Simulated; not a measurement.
# Molecular dynamics of void in Rb2H4Pd (98 atoms), part 2 of 3

How do the atoms of void in Rb2H4Pd (98 atoms) move, and what local order do they keep?

Kohn-Sham DFT, PBE, PAW (set soft_2), plane waves.

The cell: 28 Rb, 56 H and 14 Pd. Sampling is at Γ alone, for a cell whose shortest periodic width is 12 Å.

So far. Step 2 (Single point at the start): Neighbours are counted within 3.43 Å (H-Rb), 2.12 Å (H-Pd).

## (3) Dynamics started at 300 K

A Nosé–Hoover thermostat steers the temperature while disturbing the dynamics little. The time step is 0.5 fs, short enough for the stretching of bonds to hydrogen.

input.yaml reads:

```yaml
crystal:
  lattice:
    - [11.654, 0.0, 0.0]
    - [0.0, 11.654, 0.0]
    - [0.0, 0.0, 16.99]
  atoms:
    [... the 98 atom lines of step 2 ...]
magnetization:
  spin_polarized: true
kpoints:
  mp_grid: { grid: [1, 1, 1] }
hamiltonian:
  xc: pbe
scf:
  occupations: { method: fermi_dirac, width: 0.025 }
  lower_state_search: "off"
output:
  forces: true
md:
  timestep: 0.5
  n_steps: 28
  ensemble: nvt_nose_hoover
  temperature: 300
  initial_velocities: maxwell_boltzmann
  seed: 5420
```

On the command line:

```
$ dft run input.yaml --threads 4 --pin off --max-ram 8192MiB --backend cpu --events-out ev --progress --plain --runs-dir out
```

Numbers of over 12 decimals in the logs are rounded to 6 here.

What it wrote:

```text
Warning: md: disabling space-group detection — thermal motion breaks the input geometry's symmetry, so no spatial operation reduces the k-mesh or symmetrises the density; time reversal is kept, so that k and −k are solved as one point where they differ and the mesh holds both, and exact exchange and, on two spinor components, a DFT+U term hold to it where the run has them: [...]
[...]
Crystal: 98 atoms, lattice volume = 2307.509 Å³
Basis set: ecut = 420 eV, 45241 PW (Γ), exchange–correlation on 160×160×240 points (8 copies of the dense FFT grid, shifted against one another)
Bands: 382, of which v1, the nominal top of the filled ones, is band 280 counted from 1 (279 counted from 0)
Symmetry: 1 space group operations
k-points: 1
[...]
Starting moments: Σ|m| = 7.8 μB on 13 of 98 sites
[...]
SCF iter   1: F=—  HF=-190324.713492 eV  |F-HF|=—  |Δ(HF+E_count)|=         —  Δρ=1.40e-1 (↑1.40e-1 ↓1.36e-1)  dr2=3.66e3  dr2_m=1.23e0  M=2.491 μB ∫|m|=3.067 μB  β_m=0.30  ethr=3.10e-3  ⟨swp⟩=9.0  Hψ=4033  notcnv=0  defer=44
[...]
SCF iter  30: F=-190011.004726 eV  HF=-190011.004726 eV  |F-HF|=3.26e-9  |Δ(HF+E_count)|=   5.30e-9  Δρ=2.99e-7 (↑2.99e-7 ↓1.61e-7)  dr2=8.53e-9  dr2_m=4.31e-10  M=-0.000 μB ∫|m|=2.409 μB  ethr=7.03e-12  ⟨swp⟩=1.5  Hψ=1724  notcnv=0
[...]
SCF 1 converged in 30 iterations: F = -190011.004726 eV  dr2 = 8.53e-9
[...]
md step     0: t =     0.00 fs  T =   300.0 K  F+E_penalty+E_count = -190011.00472604 eV  E_kin = 3.761466 eV  conserved = -190007.24326007 eV  (30 SCF iters)
[... from here on, the SCF cycles and remarks between the steps are left out ...]
md step     1: t =     0.50 fs  T =   298.3 K  F+E_penalty+E_count = -190010.98297954 eV  E_kin = 3.739809 eV  conserved = -190007.24317030 eV  (11 SCF iters)
md step     2: t =     1.00 fs  T =   295.8 K  F+E_penalty+E_count = -190010.95231551 eV  E_kin = 3.709277 eV  conserved = -190007.24304010 eV  (10 SCF iters)
md step     3: t =     1.50 fs  T =   292.8 K  F+E_penalty+E_count = -190010.91470221 eV  E_kin = 3.671816 eV  conserved = -190007.24289189 eV  (10 SCF iters)
md step     4: t =     2.00 fs  T =   289.5 K  F+E_penalty+E_count = -190010.87244553 eV  E_kin = 3.629708 eV  conserved = -190007.24275136 eV  (12 SCF iters)
md step     5: t =     2.50 fs  T =   285.9 K  F+E_penalty+E_count = -190010.82781077 eV  E_kin = 3.585195 eV  conserved = -190007.24264358 eV  (11 SCF iters)
md step     6: t =     3.00 fs  T =   282.3 K  F+E_penalty+E_count = -190010.78264175 eV  E_kin = 3.540102 eV  conserved = -190007.24259027 eV  (11 SCF iters)
md step     7: t =     3.50 fs  T =   278.8 K  F+E_penalty+E_count = -190010.73803716 eV  E_kin = 3.495515 eV  conserved = -190007.24260540 eV  (11 SCF iters)
md step     8: t =     4.00 fs  T =   275.3 K  F+E_penalty+E_count = -190010.69415474 eV  E_kin = 3.451593 eV  conserved = -190007.24268950 eV  (12 SCF iters)
md step     9: t =     4.50 fs  T =   271.8 K  F+E_penalty+E_count = -190010.65023675 eV  E_kin = 3.407602 eV  conserved = -190007.24282053 eV  (10 SCF iters)
md step    10: t =     5.00 fs  T =   268.2 K  F+E_penalty+E_count = -190010.60493930 eV  E_kin = 3.362243 eV  conserved = -190007.24295478 eV  (10 SCF iters)
md step    11: t =     5.50 fs  T =   264.3 K  F+E_penalty+E_count = -190010.55698522 eV  E_kin = 3.314300 eV  conserved = -190007.24303405 eV  (10 SCF iters)
md step    12: t =     6.00 fs  T =   260.3 K  F+E_penalty+E_count = -190010.50602400 eV  E_kin = 3.263478 eV  conserved = -190007.24300362 eV  (10 SCF iters)
md step    13: t =     6.50 fs  T =   256.1 K  F+E_penalty+E_count = -190010.45340575 eV  E_kin = 3.211153 eV  conserved = -190007.24283815 eV  (10 SCF iters)
md step    14: t =     7.00 fs  T =   252.1 K  F+E_penalty+E_count = -190010.40248001 eV  E_kin = 3.160651 eV  conserved = -190007.24256348 eV  (10 SCF iters)
md step    15: t =     7.50 fs  T =   248.6 K  F+E_penalty+E_count = -190010.35812634 eV  E_kin = 3.116776 eV  conserved = -190007.24225687 eV  (10 SCF iters)
md step    16: t =     8.00 fs  T =   246.0 K  F+E_penalty+E_count = -190010.32552613 eV  E_kin = 3.084605 eV  conserved = -190007.24202432 eV  (10 SCF iters)
md step    17: t =     8.50 fs  T =   244.7 K  F+E_penalty+E_count = -190010.30851586 eV  E_kin = 3.067876 eV  conserved = -190007.24196639 eV  (10 SCF iters)
md step    18: t =     9.00 fs  T =   244.7 K  F+E_penalty+E_count = -190010.30805241 eV  E_kin = 3.067487 eV  conserved = -190007.24214209 eV  (11 SCF iters)
md step    19: t =     9.50 fs  T =   245.7 K  F+E_penalty+E_count = -190010.32134583 eV  E_kin = 3.080664 eV  conserved = -190007.24253870 eV  (11 SCF iters)
md step    20: t =    10.00 fs  T =   247.3 K  F+E_penalty+E_count = -190010.34209715 eV  E_kin = 3.101200 eV  conserved = -190007.24306304 eV  (11 SCF iters)
md step    21: t =    10.50 fs  T =   248.9 K  F+E_penalty+E_count = -190010.36194522 eV  E_kin = 3.120879 eV  conserved = -190007.24356999 eV  (11 SCF iters)
md step    22: t =    11.00 fs  T =   249.8 K  F+E_penalty+E_count = -190010.37268998 eV  E_kin = 3.131643 eV  conserved = -190007.24391828 eV  (12 SCF iters)
md step    23: t =    11.50 fs  T =   249.5 K  F+E_penalty+E_count = -190010.36845235 eV  E_kin = 3.127694 eV  conserved = -190007.24402394 eV  (13 SCF iters)
md step    24: t =    12.00 fs  T =   247.8 K  F+E_penalty+E_count = -190010.34700759 eV  E_kin = 3.106814 eV  conserved = -190007.24387785 eV  (13 SCF iters)
md step    25: t =    12.50 fs  T =   244.9 K  F+E_penalty+E_count = -190010.31002506 eV  E_kin = 3.070625 eV  conserved = -190007.24352630 eV  (14 SCF iters)
md step    26: t =    13.00 fs  T =   241.2 K  F+E_penalty+E_count = -190010.26244618 eV  E_kin = 3.023997 eV  conserved = -190007.24304069 eV  (15 SCF iters)
md step    27: t =    13.50 fs  T =   237.2 K  F+E_penalty+E_count = -190010.21142234 eV  E_kin = 2.974005 eV  conserved = -190007.24249571 eV  (15 SCF iters)
md step    28: t =    14.00 fs  T =   233.6 K  F+E_penalty+E_count = -190010.16514117 eV  E_kin = 2.928769 eV  conserved = -190007.24196093 eV  (15 SCF iters)
SCF converged after 15 iterations
Magnetization: -0.0003 μB (279.9999 up, 280.0001 down)
Absolute magnetization: 2.0771 μB (∫|ρ↑−ρ↓|, with the PAW one-centre terms)
[...]
Per-site moments (μB) at R_I (Å): [(-2.1130279982013942e-5, 1.178206), (-4.938746459662544e-5, 1.137048), (1.988757316950518e-5, 1.112141), (-0.00434266, 1.117810), (0.000262572, 0.705611), [...]
Free energy (F): -190010.165141 eV
[...]
Internal energy: -190010.142952 eV  (E = F + TS)
E sigma→0 (E₀):  -190010.154047 eV
Entropy (-TS):   -0.022189 eV (-0.226 meV/atom)
Fermi energy:    3.234738 eV
[...]
--- Forces (eV/Å), atoms counted from 1 ---
  atom   1  Rb    -0.11718339    -0.00494959    -0.06046313
  atom   2  Rb    -0.23312619     0.03171431     0.07488768
  atom   3  Rb     0.06361337     0.12409664    -0.14877299
  atom   4  Rb     0.31900764     0.08103620    -0.00159429
  atom   5  H     -0.24860013    -0.24318012     0.43263435
  atom   6  H     -0.28989732    -0.33992015     0.05855963
  atom   7  H      0.01822632    -0.27778433    -0.57370728
  atom   8  H     -0.49024302     0.05675474    -0.01966067
  atom   9  H     -0.03608890     0.34521095    -0.30142414
  atom  10  H      0.23144851    -0.21538588     0.05927325
  atom  11  H     -0.03022123     0.10155777     0.45348500
  atom  12  H     -0.05454304    -0.08318194    -0.94825200
  atom  13  Pd     0.81837027    -0.02290636    -0.87976202
  atom  14  Pd     0.51195458     0.51820570     0.14723449
[...]
atom  97  H     -0.29482178    -0.06950280     0.00221583
  atom  98  Pd     0.16896317    -0.54584543     1.38747767
  max |Σ_I F_I| component: 1.43e-5 eV/Å
--- MD trajectory: 28 steps, t = 0.0 → 14.0 fs ---
  final state: T = 233.6 K   F+E_penalty+E_count = -190010.16514117 eV   E_kin = 2.928769 eV
  conserved energy: peak-to-peak 2.063e-3 eV (2.105e-5 eV/atom) over 14.0 fs
```

Run time: 22 min. Hardware: 4 threads of Arm Neoverse V2, shared host; peak memory 4.6 GiB.

The program notes that it switched symmetry off.

The trajectory, sampled:

```csv
time (fs),T (K),potential (meV/atom),conserved (meV/atom)
0.0,300,0.0,0.00
1.0,296,0.5,0.00
2.0,289,1.3,0.01
3.0,282,2.3,0.01
3.5,279,2.7,0.01
4.5,272,3.6,0.00
5.5,264,4.6,0.00
6.5,256,5.6,0.00
7.5,249,6.6,0.01
8.5,245,7.1,0.01
9.5,246,7.0,0.01
10.5,249,6.6,0.00
11.0,250,6.4,-0.01
12.0,248,6.7,-0.01
13.0,241,7.6,0.00
14.0,234,8.6,0.01
```

Mean square displacement from the first frame to the last: Rb 0.0017 Å², H 0.056 Å², Pd 0.0015 Å².

Table of mean square displacement by time lag:

```csv
time lag (fs),H (Å²),Pd (Å²),Rb (Å²)
0.50,1.4e-4,2.4e-6,2.4e-6
1.00,5.4e-4,9.7e-6,9.6e-6
1.50,0.00121,2.2e-5,2.2e-5
2.00,0.00213,3.9e-5,3.9e-5
2.50,0.00329,6.1e-5,6.1e-5
3.00,0.00467,8.9e-5,8.8e-5
3.50,0.00625,1.2e-4,1.2e-4
4.00,0.00801,1.6e-4,1.6e-4
4.50,0.00993,2.0e-4,2.0e-4
5.00,0.0120,2.5e-4,2.5e-4
5.50,0.0141,3.0e-4,3.0e-4
6.00,0.0164,3.6e-4,3.5e-4
6.50,0.0187,4.2e-4,4.2e-4
7.00,0.0211,4.9e-4,4.8e-4
```

The drift taken off is the plain mean over atoms, not the centre of mass, so with hydrogen in the cell the heavy atoms' values at short lags are too large.

Over the second half of 14 fs the temperature averages 245 K with swings of 5 K r.m.s. The conserved energy stays within 0.021 meV/atom, peak to peak. From first frame to last H has the largest mean square displacement, 0.056 Å² at the end; the farthest move is 0.50 Å. The mean temperature of 245 K lies well off the 300 K of the input, so the thermostat hasn't yet brought the run to equilibrium. The run spans 0.01 ps, too short for its means to be equilibrium values.

## (4) Local order late in the run

The g(r) is a mean over the second half; what follows it is taken at the last frame.

Bonds before and after, by the cutoffs listed below:

```csv
pair,bonds before,bonds after,mean before (Å),mean after (Å),spread before (Å),spread after (Å)
H-Rb,207,207,2.968,2.971,0.035,0.150
H-Pd,53,53,1.675,1.655,0.033,0.051
```

Density 2.83 g/cm³, 23.55 Å³ an atom.

Mean of 16 frames. Pair distribution functions g(r), in bins of 0.2 Å:

```csv
r (Å),total,H-H,H-Rb,H-Pd,Rb-Rb,Rb-Pd,Pd-Pd
1.40,0.11,0.00,0.00,0.67,0.00,0.00,0.00
1.60,3.05,0.00,0.00,18.70,0.00,0.00,0.00
1.80,0.58,0.02,0.00,3.53,0.00,0.00,0.00
2.00,0.14,0.41,0.00,0.00,0.00,0.00,0.00
2.20,0.66,2.02,0.00,0.00,0.00,0.00,0.00
2.40,0.89,2.71,0.02,0.00,0.00,0.00,0.00
2.60,0.25,0.42,0.34,0.00,0.00,0.00,0.00
2.80,1.34,0.07,4.04,0.00,0.00,0.00,0.00
3.00,2.47,0.00,7.55,0.00,0.00,0.00,0.00
3.20,0.78,0.65,1.73,0.00,0.00,0.00,0.00
3.40,0.45,1.27,0.10,0.00,0.00,0.00,0.00
3.60,1.88,1.13,0.00,0.00,0.00,18.40,0.00
3.80,0.23,0.71,0.00,0.00,0.00,0.00,0.00
4.00,0.35,0.56,0.00,0.00,1.99,0.00,0.00
4.20,1.02,1.14,0.00,0.00,8.02,0.00,0.00
4.40,0.23,0.51,0.09,0.10,0.28,0.00,0.00
4.60,0.67,0.17,1.46,0.84,0.00,0.00,0.00
4.80,2.22,0.86,3.33,5.21,0.00,0.00,0.00
5.00,1.43,2.34,0.30,3.46,0.00,0.00,0.00
5.20,1.06,2.79,0.31,0.31,0.00,0.00,0.00
5.40,1.00,1.17,1.88,0.03,0.00,0.00,0.00
5.60,0.68,0.56,1.49,0.03,0.00,0.00,0.00
5.80,1.24,1.50,0.15,0.45,4.91,0.00,11.15
6.00,1.39,1.15,0.02,2.56,4.95,0.00,8.88
6.20,0.70,0.61,0.19,2.71,0.00,0.00,0.00
6.40,0.83,0.82,1.48,0.49,0.00,0.00,0.00
6.60,1.11,0.60,2.52,0.56,0.00,0.00,0.00
6.80,1.33,0.66,0.91,0.58,0.00,8.80,0.00
```

Bonds by pair of elements; cutoffs follow the first minimum of g(r), held within bounds set by covalent radii, and pairs that aren't listed don't count as bonded:

```csv
pair A-B,cutoff (Å),bonds,mean length (Å),spread (Å),shortest (Å),B about A,A about B
H-Rb,3.64,207,2.97,0.15,2.46,3.70,7.39
H-Pd,2.17,53,1.66,0.051,1.55,0.946,3.79
```

How many atoms have how many bonded neighbours:

```csv
element,mean,3,4,5,6,7,8
H,4.64,3,14,39,0,0,0
Pd,3.79,3,11,0,0,0,0
Rb,7.39,0,0,1,5,4,18
```

Bond angles, per cent of each kind in bins of 5°:

```csv
angle (°),H-Rb-H,Rb-H-Rb,Pd-H-Rb,H-Pd-H
40–45,4.5,0.0,0.0,0.0
45–50,8.9,0.0,0.0,0.0
50–55,1.0,0.0,0.0,0.0
55–60,0.0,0.0,0.0,0.0
60–65,0.0,0.0,0.0,0.0
65–70,1.0,0.0,0.0,0.0
70–75,7.1,0.0,0.0,0.0
75–80,5.2,0.7,0.0,4.0
80–85,2.7,11.5,1.0,2.7
85–90,7.4,30.4,5.1,29.3
90–95,9.4,19.2,19.8,24.0
95–100,1.9,3.9,36.5,4.0
100–105,0.4,1.1,27.9,1.3
105–110,0.0,0.0,7.1,0.0
110–115,4.0,0.0,1.5,1.3
115–120,21.7,0.0,1.0,0.0
120–125,15.9,0.0,0.0,0.0
125–130,1.5,0.0,0.0,0.0
130–135,0.1,0.0,0.0,0.0
135–140,0.0,0.0,0.0,0.0
140–145,0.0,0.0,0.0,0.0
145–150,0.0,0.0,0.0,0.0
150–155,0.1,1.4,0.0,0.0
155–160,2.2,9.4,0.0,0.0
160–165,3.9,15.0,0.0,0.0
165–170,0.6,7.0,0.0,5.3
170–175,0.0,0.4,0.0,13.3
175–180,0.0,0.0,0.0,14.7
```

Bond angles (no mean is given where the spread exceeds 20°):

```csv
angle,count,mean (°),spread (°)
H-Rb-H,673,-,-
Rb-H-Rb,286,-,-
Pd-H-Rb,197,98.4,5.6
H-Pd-H,75,-,-
```

First main peaks of g(r), for some of the pairs, lie near 2.32 Å (H-H), 2.97 Å (H-Rb), 1.65 Å (H-Pd), 4.16 Å (Rb-Rb) and 3.60 Å (Rb-Pd). Counting bonds as in the table, 70 % of H atoms have 5, 79 % of Pd atoms have 4 and 64 % of Rb atoms have 8 bonded neighbours.

(Continued in part 3 of 3.)

[Logs are printed without paths, hosts, clocks, repeated set-up lines and the standing remarks that a program may print on its own settings, such as how far it seeks lower states.]

[Hosts, paths, dates, database ids (printed as entryN), source tags and the programs' standing remarks are cut or masked in the printed files.]
